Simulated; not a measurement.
# The vacancy V_O (site 1) in Li2Si2O5 (Ccc2) at charge 0

Wanted: the geometry of V_O (site 1) at charge 0 in Li2Si2O5 (Ccc2), and the states that it brings. We take a cell of 72 host atoms with 1 O taken out.

Calculated with an electronic-structure code; plane-wave PAW DFT, PBEsol; relaxation and single points of a defect supercell.

## Step 1: The starting structure

The cell holds 71 atoms: 16 Li, 16 Si and 39 O. Its edges and angles: a = 9.579 Å, b = 11.652 Å, c = 7.893 Å, α = 111.7°, β = 90.0°, γ = 90.0°. It derives from Li2Si2O5 (space group Ccc2). Nearest the centre at fractional (0.483, 0.500, 0.500): Si6 at 1.62 Å, Si23 at 1.62 Å, O49 at 2.65 Å, O70 at 2.65 Å, O45 at 2.67 Å, O71 at 2.67 Å, O32 at 2.67 Å, O16 at 2.67 Å.

Coordinates:

```xyz
71
Lattice="0.0000 0.0000 9.5794 -11.6521 0.0000 0.0000 2.9130 -7.3355 0.0000" Properties=species:S:1:pos:R:3 pbc="T T T"
Li    2.0270   -6.4921    1.9335
Li   -0.8861   -0.8434    4.3284
Li   -2.0270   -6.4921    4.3284
Li   -4.9400   -0.8434    1.9335
Si    0.9084   -5.1679    4.3415
Si   -3.8214   -2.1676    4.3415
Si   -0.9084   -5.1679    1.9466
Si   -2.0047   -2.1676    1.9466
O    -1.9328   -6.2937    2.4002
O    -4.8458   -1.0418    0.0053
O    -1.4565   -3.6677    2.2298
O    -0.9803   -1.0418    2.4002
O     1.4565   -3.6677    4.6247
O    -2.3603   -2.0123    0.3338
O     0.5527   -5.3232    2.7286
O    -3.4657   -2.0123    2.7286
O    -0.5527   -5.3232    0.3338
O     1.9328   -6.2937    0.0053
Li   -3.7991   -6.4921    1.9335
Li   -6.7121   -0.8434    4.3284
Li   -7.8530   -6.4921    4.3284
Li  -10.7660   -0.8434    1.9335
Si   -4.9177   -5.1679    4.3415
Si   -9.6474   -2.1676    4.3415
Si   -6.7344   -5.1679    1.9466
Si   -7.8307   -2.1676    1.9466
O    -7.7588   -6.2937    2.4002
O   -10.6719   -1.0418    0.0053
O    -7.2826   -3.6677    2.2298
O    -6.8063   -1.0418    2.4002
O    -8.1864   -2.0123    0.3338
O    -5.2733   -5.3232    2.7286
O    -9.2918   -2.0123    2.7286
O    -6.3788   -5.3232    0.3338
O    -3.8933   -6.2937    0.0053
Li    2.0270   -6.4921    6.7232
Li   -0.8861   -0.8434    9.1181
Li   -2.0270   -6.4921    9.1181
Li   -4.9400   -0.8434    6.7232
Si    0.9084   -5.1679    9.1312
Si   -3.8214   -2.1676    9.1312
Si   -0.9084   -5.1679    6.7363
Si   -2.0047   -2.1676    6.7363
O    -1.9328   -6.2937    7.1899
O    -4.8458   -1.0418    4.7950
O    -1.4565   -3.6677    7.0195
O    -0.9803   -1.0418    7.1899
O     1.4565   -3.6677    9.4144
O    -2.3603   -2.0123    5.1235
O     0.5527   -5.3232    7.5183
O    -3.4657   -2.0123    7.5183
O    -0.5527   -5.3232    5.1235
O     1.9328   -6.2937    4.7950
Li   -3.7991   -6.4921    6.7232
Li   -6.7121   -0.8434    9.1181
Li   -7.8530   -6.4921    9.1181
Li  -10.7660   -0.8434    6.7232
Si   -4.9177   -5.1679    9.1312
Si   -9.6474   -2.1676    9.1312
Si   -6.7344   -5.1679    6.7363
Si   -7.8307   -2.1676    6.7363
O    -7.7588   -6.2937    7.1899
O   -10.6719   -1.0418    4.7950
O    -7.2826   -3.6677    7.0195
O    -6.8063   -1.0418    7.1899
O    -4.3695   -3.6677    9.4144
O    -8.1864   -2.0123    5.1235
O    -5.2733   -5.3232    7.5183
O    -9.2918   -2.0123    7.5183
O    -6.3788   -5.3232    5.1235
O    -3.8933   -6.2937    4.7950
```

The host's dielectric constants go in as inputs: (2.52, 2.54, 2.57) for the electrons alone, (5.05, 4.97, 5.61) with the ions, computed on the host (DFPT, PBEsol).

The cell's shortest repeat is 7.9 Å.

## Step 2: Relaxing the atoms, PBEsol

Each atom starts 0.03 Å or so off its site in a random direction: a symmetric start keeps its symmetry, and would miss off-centre moves and Jahn–Teller distortions. Forces are taken at one point at (¼, ¼, ¼).

The input, q0.relax/input.yaml:

```yaml
crystal:
  lattice:
    - [0.0, 0.0, 4.78970753]
    - [-5.82605845, 0.0, 0.0]
    - [2.91302923, -7.33548515, 0.0]
  atoms:
    - { symbol: Li, position: [0.4036826, 0.0946009, 0.88502499] }
    - { symbol: Li, position: [0.9036826, 0.20957591, 0.11497501] }
    - { symbol: Li, position: [0.9036826, 0.79042409, 0.88502499] }
    - { symbol: Li, position: [0.4036826, 0.9053991, 0.11497501] }
    - { symbol: Si, position: [0.90641504, 0.19633901, 0.70450233] }
    - { symbol: Si, position: [0.90641504, 0.80366099, 0.29549767] }
    - { symbol: Si, position: [0.40641504, 0.50816333, 0.70450233] }
    - { symbol: Si, position: [0.40641504, 0.49183667, 0.29549767] }
    - { symbol: O, position: [0.50111215, 0.76073734, 0.85798032] }
    - { symbol: O, position: [0.00111215, 0.90275702, 0.14201968] }
    - { symbol: O, position: [0.46554777, 0.5, 0.5] }
    - { symbol: O, position: [0.50111215, 0.23926266, 0.14201968] }
    - { symbol: O, position: [0.96554777, 0.0, 0.5] }
    - { symbol: O, position: [0.06968366, 0.54229036, 0.27432141] }
    - { symbol: O, position: [0.56968366, 0.26796895, 0.72567859] }
    - { symbol: O, position: [0.56968366, 0.73203105, 0.27432141] }
    - { symbol: O, position: [0.06968366, 0.45770964, 0.72567859] }
    - { symbol: O, position: [0.00111215, 0.09724298, 0.85798032] }
  supercell: [2, 2, 1]
  defects: [{ vacancy: 30 }]
basis:
  ecutwfc: 420
  xc_grid: 2
hamiltonian:
  xc: pbesol
kpoints:
  mp_grid: { grid: [1, 1, 1], shift: [0.25, 0.25, 0.25] }
scf:
  occupations: { method: fixed }
  max_iter: 100
output:
  forces: true
  charged_corrections: { epsilon: [2.52, 2.54, 2.57], static_epsilon: [5.05, 4.97, 5.61] }
relax:
  f_tol: 0.02
  max_steps: 80
  random_displacement: { amplitude: 0.03, seed: 906 }
checkpoint:
  write: "../q0.relax.run"
  compress: false
  write_wavefunctions: true
  write_every: 100000
```

Launch:

```console
> dft run input.yaml --threads 4 --pin off --max-ram 6594MiB --backend cpu --events-out ev --progress --plain --runs-dir out
```

Numbers of over 12 decimals in the logs are rounded to 6 here.

The program printed:

```text
[... repeated set-up lines and file paths are left out, and long positions are rounded to six places ...]
Engine: dft, aarch64-unknown-linux-gnu
Pseudopotentials: kind: paw
Pseudopotential: Li, paw, valence charge 3, recommended cutoff 420 eV (normal), Li.paw
Pseudopotential: Si, paw, valence charge 4, recommended cutoff 420 eV (normal), Si.paw
Pseudopotential: O, paw, valence charge 6, recommended cutoff 420 eV (normal), O.paw
Functional definition: PBEsol
  exchange = pbesol_x
  correlation = pbesol_c
Crystal: 71 atoms, lattice volume = 818.790 Å³
Basis set: ecut = 420 eV, 15989 PW (Γ), exchange–correlation on 144×160×108 points (8 copies of the dense FFT grid, shifted against one another)
Bands: 244, of which v1, the nominal top of the filled ones, is band 173 counted from 1 (172 counted from 0)
Symmetry: 1 space group operations
k-points: 1
Non-local potential: Li, projectors of the file, l = 0: 3, l = 1: 2, l = 2: 1
Non-local potential: Si, projectors of the file, l = 0: 2, l = 1: 2, l = 2: 2
Non-local potential: O, projectors of the file, l = 0: 2, l = 1: 2, l = 2: 1
PAW form: soft (Blöchl's): semilocal exchange-correlation on the pseudo side does not see the compensation charge
PAW frozen core: Si, regenerated for the run's functional, and the local potential with it (the file was generated under x = pbe(κ = 0.804, μ = 0.219515), c = pbe(β = 0.066725))
PAW frozen core: O, regenerated for the run's functional, and the local potential with it (the file was generated under x = pbe(κ = 0.804, μ = 0.219515), c = pbe(β = 0.066725))
PAW one-centre angular grid: Li, 110 points (default); XC on 64 Gauss nodes
PAW one-centre angular grid: Si, 110 points (default); XC on 64 Gauss nodes
PAW one-centre angular grid: O, 110 points (default); XC on 64 Gauss nodes
Initial density: superposition of atomic densities (neutral atoms: chi_scale 0, normalization atom), corrected by the library's trained network
Initial wavefunctions: pseudopotential atomic-orbital guess
Functional: x = pbesol(κ = 0.804, μ = 0.123457), c = pbesol(β = 0.046)
SCF iter   1: F=—  HF=-35151.078998 eV  |F-HF|=—  |Δ(HF+E_count)|=         —  Δρ=1.19e-2  dr2=9.46e-1  ethr=1.77e-3  ⟨swp⟩=4.0  Hψ=836  notcnv=0  defer=69
preconditioner: auto → Resta (q_TF=auto, 2.363 Å⁻¹)  ε∞=3.0  [insulator: Δε(μ)=3.336 eV  Ē_g=16.123 eV  n_scr=182 (ndim 8)  ℏωp=23.0 eV  f_vac=0.112  ε∞_Penn≈3.0]
SCF iter   2: F=—  HF=-35150.807667 eV  |F-HF|=—  |Δ(HF+E_count)|=   2.71e-1  Δρ=2.24e-3  dr2=2.77e-2  ethr=2.73e-4  ⟨swp⟩=2.0  Hψ=371  notcnv=0  defer=69
SCF iter   3: F=—  HF=-35150.805109 eV  |F-HF|=—  |Δ(HF+E_count)|=   2.56e-3  Δρ=9.27e-4  dr2=8.70e-3  ethr=7.99e-6  ⟨swp⟩=2.0  Hψ=305  notcnv=0  defer=69
SCF iter   4: F=—  HF=-35150.806676 eV  |F-HF|=—  |Δ(HF+E_count)|=   1.57e-3  Δρ=6.87e-4  dr2=3.62e-3  ethr=2.51e-6  ⟨swp⟩=2.0  Hψ=297  notcnv=0  defer=69
SCF iter   5: F=—  HF=-35150.806404 eV  |F-HF|=—  |Δ(HF+E_count)|=   2.72e-4  Δρ=1.21e-4  dr2=2.05e-4  ethr=1.05e-6  ⟨swp⟩=2.0  Hψ=298  notcnv=0  defer=69
SCF iter   6: F=—  HF=-35150.806583 eV  |F-HF|=—  |Δ(HF+E_count)|=   1.79e-4  Δρ=4.61e-5  dr2=1.80e-5  ethr=5.92e-8  ⟨swp⟩=2.0  Hψ=311  notcnv=0  defer=69
SCF iter   7: F=-35150.806597 eV  HF=-35150.806598 eV  |F-HF|=9.99e-7  |Δ(HF+E_count)|=   1.47e-5  Δρ=2.70e-5  dr2=5.29e-6  ethr=2.89e-9  ⟨swp⟩=4.0  Hψ=695  notcnv=0
SCF 1 converged in 7 iterations: F = -35150.806597 eV  dr2 = 5.29e-6
  greatest PAW one-centre occupation: 1.000 electrons in one spin orbital (limit 2), on the Li atom at site 56 (counted from 0), in its partial waves of l = 0
relax step   1: F+E_penalty+E_count = -35150.80659697 eV  Δ(F+E_penalty+E_count) = +0.000e0 eV  max|allowed force component| = 3.309e0 eV/Å  Δτ_max = 0.0000 Å  (7 SCF iters, dr2 threshold 1.00e-5 eV, accepted)
[... the SCF cycles and remarks between the steps are left out from here to the last step ...]
relax step   2: F+E_penalty+E_count = -35151.89204704 eV  Δ(F+E_penalty+E_count) = -1.085e0 eV  max|allowed force component| = 1.858e0 eV/Å  Δτ_max = 0.1957 Å  (6 SCF iters, dr2 threshold 1.00e-4 eV, accepted)
relax step   3: F+E_penalty+E_count = -35152.43297705 eV  Δ(F+E_penalty+E_count) = -5.409e-1 eV  max|allowed force component| = 9.479e-1 eV/Å  Δτ_max = 0.1994 Å  (6 SCF iters, dr2 threshold 1.00e-4 eV, accepted)
relax step   4: F+E_penalty+E_count = -35152.25691795 eV  Δ(F+E_penalty+E_count) = +1.761e-1 eV  max|allowed force component| = 1.535e0 eV/Å  Δτ_max = 0.2000 Å  (6 SCF iters, dr2 threshold 1.00e-4 eV, rejected (line search))
relax step   5: F+E_penalty+E_count = -35152.50464073 eV  Δ(F+E_penalty+E_count) = -7.166e-2 eV  max|allowed force component| = 1.409e-1 eV/Å  Δτ_max = 0.0709 Å  (9 SCF iters, accepted)
relax step   6: F+E_penalty+E_count = -35152.50961440 eV  Δ(F+E_penalty+E_count) = -4.974e-3 eV  max|allowed force component| = 9.661e-2 eV/Å  Δτ_max = 0.0292 Å  (6 SCF iters, dr2 threshold 1.24e-6 eV, accepted)
relax step   7: F+E_penalty+E_count = -35152.51122886 eV  Δ(F+E_penalty+E_count) = -1.614e-3 eV  max|allowed force component| = 2.042e-2 eV/Å  Δτ_max = 0.0074 Å  (6 SCF iters, dr2 threshold 5.83e-7 eV, accepted)
SCF iter   1: F=—  HF=-35152.511195 eV  |F-HF|=—  |Δ(HF+E_count)|=         —  Δρ=3.60e-4  dr2=7.53e-4  ethr=3.60e-6  ⟨swp⟩=4.0  Hψ=465  notcnv=0  defer=69
SCF iter   2: F=—  HF=-35152.511022 eV  |F-HF|=—  |Δ(HF+E_count)|=   1.74e-4  Δρ=1.90e-4  dr2=2.18e-4  ethr=2.18e-7  ⟨swp⟩=1.0  Hψ=252  notcnv=0  defer=68
SCF iter   3: F=—  HF=-35152.510999 eV  |F-HF|=—  |Δ(HF+E_count)|=   2.28e-5  Δρ=6.86e-5  dr2=2.78e-5  ethr=6.31e-8  ⟨swp⟩=3.0  Hψ=327  notcnv=0  defer=63
SCF iter   4: F=—  HF=-35152.511557 eV  |F-HF|=—  |Δ(HF+E_count)|=   5.58e-4  Δρ=1.88e-5  dr2=1.72e-6  ethr=8.04e-9  ⟨swp⟩=2.0  Hψ=354  notcnv=0  defer=63
SCF iter   5: F=—  HF=-35152.511557 eV  |F-HF|=—  |Δ(HF+E_count)|=   6.01e-7  Δρ=8.65e-6  dr2=4.41e-7  ethr=4.98e-10  ⟨swp⟩=2.0  Hψ=332  notcnv=0  defer=63
SCF iter   6: F=-35152.511557 eV  HF=-35152.511557 eV  |F-HF|=3.65e-9  |Δ(HF+E_count)|=   9.36e-8  Δρ=3.03e-6  dr2=4.39e-8  ethr=2.89e-11  ⟨swp⟩=2.0  Hψ=726  notcnv=0
SCF 8 converged in 6 iterations: F = -35152.511557 eV  dr2 = 4.39e-8
relax step   8: F+E_penalty+E_count = -35152.51155709 eV  Δ(F+E_penalty+E_count) = -3.282e-4 eV  max|allowed force component| = 5.819e-3 eV/Å  Δτ_max = 0.0094 Å  (6 SCF iters, accepted)
NSCF: frozen V_eff on 1 k-points
the band table was solved once a step of the walk had ended and its energy, with any forces and stress, was formed, with the checks that follow a solve (1266 applications of the Hamiltonian). They found nothing against the state; [...]
SCF converged after 6 iterations
Free energy (F): -35152.511557 eV
Harris-Foulkes:  -35152.511557 eV  (|F-HF|=3.65e-9)
Internal energy: -35152.511557 eV  (E = F + TS)
E sigma→0 (E₀):  -35152.511557 eV
Fermi energy:    3.008809 eV
--- Per-component energies (eV) ---
  E_band       = -2476.739379
  E_kinetic    = 7997.323204
  E_local      = -20443.316917  (includes V_loc(G=0)·N_el)
  E_nonlocal   = 1746.856603
  E_hartree    = 7270.470437
  E_xc         = -3922.119238
  E_vxc        = -4663.155119  (∫ρ·V_xc dr)
  E_paw        = -14269.383191  (= ΣΔE_a)
  E_vpaw       = -1655.488950  (= ΣTr[D̂ρ^β])
  E_aug_tail   = 0.099414  (compensation charges beyond the density's cutoff)
  E_ewald      = -13534.323068
  E_core_change = 1.881199  (= ΣΔE_core)
  E_smearing   = -0.000000  (= −TS)
  E_closure    = 0.000000  (closes the sum)
  Σ components = -35152.511557   (vs F -35152.511557, Δ=0.00e0)
--- Forces (eV/Å), atoms counted from 1 ---
  atom   1  Li     0.00070599     0.00151276     0.00129212
  atom   2  Li    -0.00003748     0.00016777     0.00006440
  [... 3 atoms left out ...]
  atom   6  Si     0.00126771     0.00107271     0.00116875
  [... 9 atoms left out ...]
  atom  16  O     -0.00027031    -0.00042891    -0.00027294
  [... 6 atoms left out ...]
  atom  23  Si    -0.00153844    -0.00104060     0.00179466
  [... 8 atoms left out ...]
  atom  32  O     -0.00046240     0.00087935    -0.00182165
  [... 12 atoms left out ...]
  atom  45  O     -0.00036549    -0.00092852     0.00133796
  [... 3 atoms left out ...]
  atom  49  O      0.00021415     0.00036415    -0.00102209
  [... 1 atom left out ...]
  atom  51  O     -0.00071102     0.00105331     0.00255722
  [... 16 atoms left out ...]
  atom  68  O      0.00044724    -0.00131608     0.00243526
  [... 1 atom left out ...]
  atom  70  O      0.00156399     0.00006451    -0.00142919
  atom  71  O     -0.00018357    -0.00052196     0.00011575
  max |Σ_I F_I| component: 1.24e-4 eV/Å
--- Band table (eV) ---
  k-point 0: bands = ["-39.0196", "-38.9873", "-38.8345", "-38.8240", [... 236 left out ...] "14.5206", "14.5298", "14.5945", "14.6945"]
--- Relaxed structure (8 steps of the walk, 7 accepted, 0 SCFs on fresh bases) ---
  F+E_penalty+E_count = -35152.51155709 eV   max|allowed force component| = 5.819e-3 eV/Å
  atoms:
    - { symbol: Li, position: [0.202937, 0.045265, 0.885550] }
    - { symbol: Li, position: [0.455549, 0.108193, 0.117428] }
    [... 3 atoms left out ...]
    - { symbol: Si, position: [0.450911, 0.423803, 0.337833] }
    [... 9 atoms left out ...]
    - { symbol: O, position: [0.284871, 0.374588, 0.293083] }
    [... 6 atoms left out ...]
    - { symbol: Si, position: [0.450918, 0.575895, 0.661811] }
    [... 8 atoms left out ...]
    - { symbol: O, position: [0.284886, 0.625118, 0.706594] }
    [... 12 atoms left out ...]
    - { symbol: O, position: [0.499928, 0.470621, 0.179113] }
    [... 3 atoms left out ...]
    - { symbol: O, position: [0.534884, 0.290190, 0.307759] }
    [... 1 atom left out ...]
    - { symbol: O, position: [0.787516, 0.370349, 0.282420] }
    [... 16 atoms left out ...]
    - { symbol: O, position: [0.787506, 0.629317, 0.717218] }
    [... 1 atom left out ...]
    - { symbol: O, position: [0.534886, 0.709522, 0.691923] }
    - { symbol: O, position: [0.499947, 0.529033, 0.820478] }
```

Run time: 65 s. Hardware: 4 threads of Arm Neoverse V2, shared host; peak memory 1.4 GiB.

The steps of the relaxation:

```
step  energy less that of the first step (eV)  largest force component (eV/Å)
   1                                   0.0000                          3.3088
   2                                  -1.0854                          1.8582
   3                                  -1.6264                          0.9479
   4                                  -1.4503                          1.5349
   5                                  -1.6980                          0.1409
   6                                  -1.7030                          0.0966
   7                                  -1.7046                          0.0204
   8                                  -1.7050                          0.0058
```

Relaxation step 4 was tried and not accepted.

The atoms that moved most (Å, from the sites as typed, ahead of the random displacement):

```
atom      dx      dy      dz  length
Si23   0.134   0.312  -0.022   0.340
 Si6  -0.134  -0.312  -0.022   0.340
 O71   0.118   0.274  -0.006   0.298
 O45  -0.118  -0.273  -0.006   0.298
 O49  -0.126  -0.246   0.000   0.277
 O70   0.126   0.246   0.000   0.277
 O16  -0.047  -0.139   0.000   0.146
 O32   0.046   0.139   0.000   0.146
```

The largest force component ends at 0.0058 eV/Å, within the tolerance of 0.02 eV/Å. The energy fell by 1.70 eV, counted from the randomly displaced start.

Neighbours of the ideal centre at the end:

```
atom  distance (Å)
Si23         1.293
 Si6         1.296
 O70         2.403
 O49         2.406
 O71         2.431
 O45         2.433
 O32         2.574
 O16         2.576
```

Among the atoms that came to bonding distance: Si6–Si23 2.52 Å (from 3.19).

(Part 1 of 2 ends here.)

[Logs are printed without paths, hosts, clocks, repeated set-up lines and the standing remarks that a program may print on its own settings, such as how far it seeks lower states.]

[Hosts, paths, dates, database ids (printed as entryN), source tags and the programs' standing remarks are cut or masked in the printed files.]

[A defect's name tells the site on which it was built; relaxed atoms can leave that site.]

[For some hosts the program warned that the k-mesh of the response run may be too coarse for force constants and the static dielectric constant; such warnings are not shown here.]
